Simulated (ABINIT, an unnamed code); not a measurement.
# SiO2 (Quartz): G0W0 on several meshes in ABINIT

How does the mesh move the gap of SiO2 (Quartz)?

Program: ABINIT 10.8.3. Level of theory: LDA and many-body steps on it, plane waves. Results are calculated unless marked as measured.

## 1. Set-up

The structure is trigonal, space group P3_121 (No. 152). Conventional cell: a = 4.916 Å, b = 4.916 Å, c = 5.409 Å, α = 90.00°, β = 90.00°, γ = 120.00°. Nearest to Si lie 4 O at 1.61 Å. Nearest to O lie 2 Si at 1.61 Å. Farther neighbours and most contacts between anions are not listed.

The cell and positions come from the Crystallography Open Database and are kept as given unless a step says otherwise.

## 2. Empty states on the mesh, 3×3×4 mesh, 731 bands

This step: ABINIT 10.8.3; DFT, LDA, plane waves, norm-conserving pseudopotentials.

The sums over transitions need many empty states on a uniform mesh; this step solves for them.

run.abi reads:

```
acell 3*1.0 Angstrom
rprim 
  4.915799999986 0.000000000003 0.000000000000
  -2.457899999996 4.257207679910 0.000000000000
  0.000000000000 0.000000000000 5.409100000000
ntypat 2
znucl 14 8
natom 9
typat 1 1 1 2 2 2 2 2 2
xred 
  0.530300000000 0.000000000000 0.333333333333
  0.000000000000 0.530300000000 0.666666666667
  0.469700000000 0.469700000000 -0.000000000000
  0.146200000000 0.414200000000 0.881000000000
  0.585800000000 0.732000000000 0.214333333333
  0.268000000000 0.853800000000 0.547666666667
  0.414200000000 0.146200000000 0.119000000000
  0.732000000000 0.585800000000 0.785666666667
  0.853800000000 0.268000000000 0.452333333333
pp_dirpath "pseudos"
pseudos "Si.upf, O.upf"
ecut 36
ngkpt 3 3 4
nshiftk 1
shiftk 0 0 0
kptopt 1
chksymbreak 0
iscf -2
irdden 1
istwfk *1
nband 731
nbdbuf 66
tolwfr 1e-09
nstep 60
prtvol 0
indata_prefix "in"
outdata_prefix "out"
tmpdata_prefix "tmp"
```

Command:

```bash
$ OMP_NUM_THREADS=1 mpirun -n 10 abinit run.abi > log
```

Numbers of over 12 decimals in the logs are rounded to 6 here.

The log of the run:

```text
.Version 10.8.3 of ABINIT. v10.8.2 released Aug 2026.

 Symmetries : space group P3_1 2 1 (#152); Bravais hP (primitive hexag.)
[... echo of the input left out ...]
== DATASET  1 ==================================================================
-   mpi_nproc: 10, omp_nthreads: 1 (-1 if OMP is not activated)

--- !DatasetInfo
iteration_state: {dtset: 1, }
dimensions: {natom: 9, nkpt: 10, mband: 731, nsppol: 1, nspinor: 1, nspden: 1, mpw: 7935, }
cutoff_energies: {ecut:  36.0, pawecutdg:  -1.0, }
[...]
6.76624    6.77715    6.77723    6.78219    6.78861    6.78867    6.79570    6.79573
   6.79665    6.80321    6.80346    6.81048    6.81388    6.83363    6.83558    6.83846
   6.83957    6.87054    6.88453
 prteigrs : prtvol=0 or 1, do not print more k-points.

== END DATASET(S) ==============================================================
================================================================================

 -outvars: echo values of variables after computation  --------
            nband         731
             nkpt          10
          spgroup         152
 [... the other variables as echoed above ...]

 Calculation completed.
```

It took 12 min on 10 MPI ranks of Arm Neoverse V1, shared host; peak memory 2.1 GiB.

This step gave:

```yaml
gap: 5.801 eV
k_of_the_valence_top: 0.3333, 0.3333, 0
k_of_the_conduction_bottom: 0, 0, 0
least_direct_gap: 6.126 eV
k_points_computed: 10
lowest_point_of_the_top_converged_band_above_the_valence_top: 174.4625 eV
```

On this mesh the gap is 5.801 eV.

The density comes from a self-consistent run that is not shown.

## 3. Screening, 3×3×4 mesh, 285 bands, screening to 176.9 eV

The RPA dielectric matrix is built and inverted for each q.

This step: RPA screening on LDA, plane waves, norm-conserving pseudopotentials.

Edit run.abi of step 2 so:

```diff
@@ -27,10 +27,11 @@
 chksymbreak 0
-iscf -2
-irdden 1
 istwfk *1
-nband 731
-nbdbuf 66
-tolwfr 1e-09
-nstep 60
-prtvol 0
+occopt 1
+irdwfk 1
+optdriver 3
+nband 285
+ecuteps 6.5
+inclvkb 2
+awtr 1
+symchi 1
 indata_prefix "in"
```

Command:

```bash
$ OMP_NUM_THREADS=1 mpirun -n 16 abinit run.abi > log
```

The log of the run:

```text
.Version 10.8.3 of ABINIT. v10.8.2 released Aug 2026.

 Symmetries : space group P3_1 2 1 (#152); Bravais hP (primitive hexag.)
[... echo of the input left out ...]
== DATASET  1 ==================================================================
-   mpi_nproc: 16, omp_nthreads: 1 (-1 if OMP is not activated)

--- !DatasetInfo
iteration_state: {dtset: 1, }
dimensions: {natom: 9, nkpt: 10, mband: 285, nsppol: 1, nspinor: 1, nspden: 1, mpw: 7935, }
cutoff_energies: {ecut:  36.0, pawecutdg:  -1.0, }
electrons: {nelect:   4.80000000E+01, charge:   0.00000000E+00, occopt:   1.00000000E+00, tsmear:   1.00000000E-02, }

 SCREENING: Calculation of the susceptibility and dielectric matrices

 Based on a program developped by R.W. Godby, V. Olevano, G. Onida, and L. Reining.
 Incorporated in ABINIT by V. Olevano, G.-M. Rignanese, and M. Torrent.
.Using double precision arithmetic ; gwpc =  8

[... cell and pseudopotentials left out ...]
--------------------------------------------------------------------------------

 ==== K-mesh for the wavefunctions ====
 Number of points in the irreducible wedge :    10
[... list of points left out ...]
 Together with  6 symmetry operations and time-reversal symmetry
 yields    36 points in the full Brillouin Zone.

 ==== Q-mesh for the screening function ====
 Number of points in the irreducible wedge :    10
[... list of points left out ...]
 Together with  6 symmetry operations and time-reversal symmetry
 yields    36 points in the full Brillouin Zone.

 setmesh: FFT mesh size selected  =    36x   36x   45
          total number of points  =        58320

 vcoul_init : cutoff-mode = AUXILIARY_FUNCTION
 q-points for optical limit:   1
     1)      0.000010    0.000020    0.000030

- screening: taking advantage of time-reversal symmetry
- Maximum band index for partially occupied states nbvw = 24
- Remaining bands to be divided among processors   nbcw = 261
- Number of bands treated by each node ~16

 Number of electrons calculated from density =   48.0000; Expected =   48.0000
 average of density, n =  0.062835
 r_s =    1.5604
 omega_plasma =   24.1800 [eV]

 calculating chi0 at frequencies [eV] :
  1    0.000000E+00    0.000000E+00
  2    0.000000E+00    2.417998E+01

--------------------------------------------------------------------------------
  q-point number  1        q = ( 0.000000, 0.000000, 0.000000) [r.l.u.]
--------------------------------------------------------------------------------
[... chi0 elements left out ...]
 For q-point:  0.000010 0.000020 0.000030
  dielectric constant =   2.3830
  dielectric constant without local fields =   2.6028

  Average fulfillment of the sum rule on Im[epsilon] for q-point    1 :     75.43  [%]
[... wings left out ...]
  q-point number  2        q = ( 0.333333, 0.000000, 0.000000) [r.l.u.]
--------------------------------------------------------------------------------
[... chi0 elements left out ...]
  Average fulfillment of the sum rule on Im[epsilon] for q-point    2 :     79.83  [%]

 [... 8 further q-points ...]
```

The job ended after 4.2 min (16 MPI ranks; peak memory 9.1 GiB; 67 min of CPU time).

This step gave:

- ε∞ with local fields, on this mesh, along the program's q direction: 2.383
- the same without local fields: 2.603
- plasma frequency: 24.18 eV
- plane waves in the screening matrix: 575

Local fields lower ε∞ by 8 %. On a Γ-centred mesh this coarse the value itself is usually too large, while a short band sum pulls it down.

## 4. 3×3×4

The self-energy is evaluated for the states that the input lists, and the levels follow from it, in one-shot runs by the linearised quasiparticle equation.

This step: G0W0 on LDA, plane waves, norm-conserving pseudopotentials.

Edit run.abi of step 3 so:

```diff
@@ -30,8 +30,17 @@
 irdwfk 1
-optdriver 3
+optdriver 4
 nband 285
+gwcalctyp 0
+ecutsigx 36
+symsigma 1
+nkptgw 2
+kptgw 
+  0.3333333333 0.3333333333 0.0000000000
+  0.0000000000 0.0000000000 0.0000000000
+bdgw 
+  22 26
+  23 27
 ecuteps 6.5
-inclvkb 2
-awtr 1
-symchi 1
+irdscr 1
+ppmodel 1
 indata_prefix "in"
```

The log of the run:

```text
.Version 10.8.3 of ABINIT. v10.8.2 released Aug 2026.

 Symmetries : space group P3_1 2 1 (#152); Bravais hP (primitive hexag.)
[... echo of the input left out ...]
== DATASET  1 ==================================================================
-   mpi_nproc: 16, omp_nthreads: 1 (-1 if OMP is not activated)

--- !DatasetInfo
iteration_state: {dtset: 1, }
dimensions: {natom: 9, nkpt: 10, mband: 285, nsppol: 1, nspinor: 1, nspden: 1, mpw: 7935, }
cutoff_energies: {ecut:  36.0, pawecutdg:  -1.0, }
electrons: {nelect:   4.80000000E+01, charge:   0.00000000E+00, occopt:   1.00000000E+00, tsmear:   1.00000000E-02, }

 SIGMA: Calculation of the GW corrections

 Based on a program developped by R.W. Godby, V. Olevano, G. Onida, and L. Reining.
 Incorporated in ABINIT by V. Olevano, G.-M. Rignanese, and M. Torrent.
.Using double precision arithmetic ; gwpc =  8

[... cell and pseudopotentials left out ...]
--------------------------------------------------------------------------------

 ==== K-mesh for the wavefunctions ====
 Number of points in the irreducible wedge :    10
[... list of points left out ...]
 Together with  6 symmetry operations and time-reversal symmetry
 yields    36 points in the full Brillouin Zone.

 ==== Q-mesh for screening function ====
 Number of points in the irreducible wedge :    10
[... list of points left out ...]
 Together with  6 symmetry operations and time-reversal symmetry
 yields    36 points in the full Brillouin Zone.

 vcoul_init : cutoff-mode = AUXILIARY_FUNCTION
 q-points for optical limit:   1
     1)      0.000010    0.000020    0.000030
 setmesh: FFT mesh size selected  =    45x   45x   60
          total number of points  =       121500

 Number of electrons calculated from density =   48.0000; Expected =   48.0000
 average of density, n =  0.062835
 r_s =    1.5604
 omega_plasma =   24.1800 [eV]

 === KS Band Gaps ===
  >>>> For spin  1
   Minimum direct gap =   6.1255 [eV], located at k-point      :   0.0000  0.0000  0.0000
   Fundamental gap    =   5.8014 [eV], Top of valence bands at :   0.3333  0.3333  0.0000
                                       Bottom of conduction at :   0.0000  0.0000  0.0000
 SIGMA fundamental parameters:
 PLASMON POLE MODEL  1
 number of plane-waves for SigmaX                 7935
 number of plane-waves for SigmaC and W            575
 number of plane-waves for wavefunctions          7935
 number of bands                                   285
 number of independent spin polarizations            1
 number of spinorial components                      1
 number of k-points in IBZ                          10
 number of q-points in IBZ                          10
 number of symmetry operations                       6
 number of k-points in BZ                           36
 number of q-points in BZ                           36
 number of frequencies for dSigma/dE                 9
 frequency step for dSigma/dE [eV]                0.25
 number of omega for Sigma on real axis              0
 max omega for Sigma on real axis  [eV]           0.00
 zcut for avoiding poles [eV]                     0.10

 EPSILON^-1 parameters (SCR file):
 dimension of the eps^-1 matrix on file            575
 dimension of the eps^-1 matrix used               575
 number of plane-waves for wavefunctions          7935
 number of bands                                   285
 number of q-points in IBZ                          10
 number of frequencies                               2
 number of real frequencies                          1
 number of imag frequencies                          1

 matrix elements of self-energy operator (all in [eV])

 Perturbative Calculation

--- !SelfEnergy_ee
iteration_state: {dtset: 1, }
kpoint     : [   0.333,    0.333,    0.000, ]
spin       : 1
KS_gap     :    8.700
QP_gap     :   12.082
Delta_QP_KS:    3.383
data: !SigmaeeData |
     Band     E0 <VxcDFT>   SigX SigC(E0)      Z dSigC/dE  Sig(E)    E-E0       E
       22  -0.320 -19.498 -25.443   3.923   0.812  -0.232 -21.139  -1.641  -1.962
       23  -0.320 -19.498 -25.443   3.923   0.812  -0.232 -21.139  -1.641  -1.962
       24   0.118 -19.840 -25.684   3.895   0.813  -0.231 -21.423  -1.583  -1.465
       25   8.818 -12.569  -7.125  -3.344   0.856  -0.168 -10.770   1.799  10.617
       26   8.818 -12.569  -7.125  -3.344   0.856  -0.168 -10.770   1.799  10.617

--- !SelfEnergy_ee
iteration_state: {dtset: 1, }
kpoint     : [   0.000,    0.000,    0.000, ]
spin       : 1
KS_gap     :    6.125
QP_gap     :    9.219
Delta_QP_KS:    3.094
data: !SigmaeeData |
     Band     E0 <VxcDFT>   SigX SigC(E0)      Z dSigC/dE  Sig(E)    E-E0       E
       23  -0.206 -19.281 -25.136   3.850   0.813  -0.230 -20.912  -1.631  -1.837
       24  -0.206 -19.281 -25.136   3.850   0.813  -0.230 -20.912  -1.631  -1.837
       25   5.920 -11.309  -6.504  -3.118   0.867  -0.153  -9.846   1.463   7.382
       26   9.156 -10.834  -5.317  -3.530   0.863  -0.159  -9.119   1.715  10.871
       27   9.156 -10.834  -5.317  -3.530   0.863  -0.159  -9.119   1.715  10.871

== END DATASET(S) ==============================================================
================================================================================

 -outvars: echo values of variables after computation  --------
           etotal      0.0000000000E+00
            nband         285
             nkpt          10
          spgroup         152
 [... the other variables as echoed above ...]

 Calculation completed.
```

Wall time 37 s (16 MPI ranks); peak memory 7.7 GiB; 9.8 min of CPU time.

Numbers from this step:

```
G0W0 gap on the points computed              : 8.847 eV
starting gap on the mesh                     : 5.801 eV
k of the valence top                         : 0.3333, 0.3333, 0
k of the conduction bottom                   : 0, 0, 0
Z at the valence top                         : 0.813
Z at the conduction bottom                   : 0.867
least direct G0W0 gap on the computed points : 9.219 eV
```

The gap on the mesh goes from 5.80 eV to 8.85 eV, a correction of +3.05 eV.

## 5. Empty states on the mesh, 3×3×2 mesh, 313 bands

This step: DFT, LDA, plane waves, norm-conserving pseudopotentials.

Edit run.abi of step 4 so:

```diff
@@ -22,3 +22,3 @@
 ecut 36
-ngkpt 3 3 4
+ngkpt 3 3 2
 nshiftk 1
@@ -27,20 +27,10 @@
 chksymbreak 0
+iscf -2
+irdden 1
 istwfk *1
-occopt 1
-irdwfk 1
-optdriver 4
-nband 285
-gwcalctyp 0
-ecutsigx 36
-symsigma 1
-nkptgw 2
-kptgw 
-  0.3333333333 0.3333333333 0.0000000000
-  0.0000000000 0.0000000000 0.0000000000
-bdgw 
-  22 26
-  23 27
-ecuteps 6.5
-irdscr 1
-ppmodel 1
+nband 313
+nbdbuf 28
+tolwfr 1e-09
+nstep 60
+prtvol 0
 indata_prefix "in"
```

Command:

```bash
$ OMP_NUM_THREADS=2 mpirun -n 6 abinit run.abi > log
```

The log of the run:

```text
.Version 10.8.3 of ABINIT. v10.8.2 released Aug 2026.

 Symmetries : space group P3_1 2 1 (#152); Bravais hP (primitive hexag.)
[... echo of the input left out ...]
== DATASET  1 ==================================================================
-   mpi_nproc: 6, omp_nthreads: 2 (-1 if OMP is not activated)

--- !DatasetInfo
iteration_state: {dtset: 1, }
dimensions: {natom: 9, nkpt: 6, mband: 313, nsppol: 1, nspinor: 1, nspden: 1, mpw: 7935, }
cutoff_energies: {ecut:  36.0, pawecutdg:  -1.0, }
[...]
3.69271    3.69855    3.69856    3.70803    3.70807    3.71702    3.72143    3.72972
   3.73011    3.73219    3.74484    3.74576    3.75137    3.75421    3.75444    3.76270
   3.77305
 prteigrs : prtvol=0 or 1, do not print more k-points.

== END DATASET(S) ==============================================================
================================================================================

 -outvars: echo values of variables after computation  --------
            nband         313
             nkpt           6
          spgroup         152
 [... the other variables as echoed above ...]

 Calculation completed.
```

The job ended after 1.8 min (6 MPI ranks; peak memory 0.74 GiB; 17 min of CPU time).

This step gave:

```
gap                                                           : 5.801 eV
k of the valence top                                          : 0.3333, 0.3333, 0
k of the conduction bottom                                    : 0, 0, 0
least direct gap                                              : 6.126 eV
k points computed                                             : 6
lowest point of the top converged band, above the valence top : 95.3721 eV
```

On this mesh the gap is 5.801 eV.

## 6. Screening, 3×3×2 mesh, 285 bands, screening to 176.9 eV

This step: RPA screening on LDA, plane waves, norm-conserving pseudopotentials.

Edit run.abi of step 5 so:

```diff
@@ -27,10 +27,11 @@
 chksymbreak 0
-iscf -2
-irdden 1
 istwfk *1
-nband 313
-nbdbuf 28
-tolwfr 1e-09
-nstep 60
-prtvol 0
+occopt 1
+irdwfk 1
+optdriver 3
+nband 285
+ecuteps 6.5
+inclvkb 2
+awtr 1
+symchi 1
 indata_prefix "in"
```

Command:

```bash
$ OMP_NUM_THREADS=1 mpirun -n 16 abinit run.abi > log
```

The log of the run:

```text
.Version 10.8.3 of ABINIT. v10.8.2 released Aug 2026.

 Symmetries : space group P3_1 2 1 (#152); Bravais hP (primitive hexag.)
[... echo of the input left out ...]
== DATASET  1 ==================================================================
-   mpi_nproc: 16, omp_nthreads: 1 (-1 if OMP is not activated)

--- !DatasetInfo
iteration_state: {dtset: 1, }
dimensions: {natom: 9, nkpt: 6, mband: 285, nsppol: 1, nspinor: 1, nspden: 1, mpw: 7935, }
cutoff_energies: {ecut:  36.0, pawecutdg:  -1.0, }
electrons: {nelect:   4.80000000E+01, charge:   0.00000000E+00, occopt:   1.00000000E+00, tsmear:   1.00000000E-02, }

 SCREENING: Calculation of the susceptibility and dielectric matrices

 Based on a program developped by R.W. Godby, V. Olevano, G. Onida, and L. Reining.
 Incorporated in ABINIT by V. Olevano, G.-M. Rignanese, and M. Torrent.
.Using double precision arithmetic ; gwpc =  8

[... cell and pseudopotentials left out ...]
--------------------------------------------------------------------------------

 ==== K-mesh for the wavefunctions ====
 Number of points in the irreducible wedge :     6
[... list of points left out ...]
 Together with  6 symmetry operations and time-reversal symmetry
 yields    18 points in the full Brillouin Zone.

 ==== Q-mesh for the screening function ====
 Number of points in the irreducible wedge :     6
[... list of points left out ...]
 Together with  6 symmetry operations and time-reversal symmetry
 yields    18 points in the full Brillouin Zone.

 setmesh: FFT mesh size selected  =    36x   36x   45
          total number of points  =        58320

 vcoul_init : cutoff-mode = AUXILIARY_FUNCTION
 q-points for optical limit:   1
     1)      0.000010    0.000020    0.000030

- screening: taking advantage of time-reversal symmetry
- Maximum band index for partially occupied states nbvw = 24
- Remaining bands to be divided among processors   nbcw = 261
- Number of bands treated by each node ~16

 Number of electrons calculated from density =   48.0000; Expected =   48.0000
 average of density, n =  0.062835
 r_s =    1.5604
 omega_plasma =   24.1800 [eV]

 calculating chi0 at frequencies [eV] :
  1    0.000000E+00    0.000000E+00
  2    0.000000E+00    2.417998E+01

--------------------------------------------------------------------------------
  q-point number  1        q = ( 0.000000, 0.000000, 0.000000) [r.l.u.]
--------------------------------------------------------------------------------
[... chi0 elements left out ...]
 For q-point:  0.000010 0.000020 0.000030
  dielectric constant =   2.3819
  dielectric constant without local fields =   2.6017

  Average fulfillment of the sum rule on Im[epsilon] for q-point    1 :     75.43  [%]
[... wings left out ...]
  q-point number  2        q = ( 0.333333, 0.000000, 0.000000) [r.l.u.]
--------------------------------------------------------------------------------
[... chi0 elements left out ...]
  Average fulfillment of the sum rule on Im[epsilon] for q-point    2 :     79.83  [%]

 [... 4 further q-points ...]
```

It took 87 s on 16 MPI ranks; peak memory 6.3 GiB.

This step gave:

| Item | Value |
| --- | --- |
| ε∞ with local fields, on this mesh, along the program's q direction | 2.382 |
| the same without local fields | 2.602 |
| plasma frequency | 24.18 eV |
| plane waves in the screening matrix | 575 |

(Part 1 of 2 ends here.)

[Paths, hosts, dates, memory and timing lines, banners, echoed tables and standing remarks are left out of the program output.]

[Logs are printed without paths, hosts, clocks, repeated set-up lines and the standing remarks that a program may print on its own settings, such as how far it seeks lower states.]

[Runs of the session that timed out or met a known fault of the program may be left out.]

[Hosts, paths, dates, database ids (printed as entryN), source tags and the programs' standing remarks are cut or masked in the printed files.]

[G0W0 gaps are taken among the corrected bands and points alone; a level outside them can change the order at an edge.]

[Where the unnamed code stands beside ABINIT at settings called matched, ABINIT's density can come from a denser mesh and the files from another edition; pairs whose starting gaps differed by over 0.03 eV were left out, so agreement reads better than it is.]
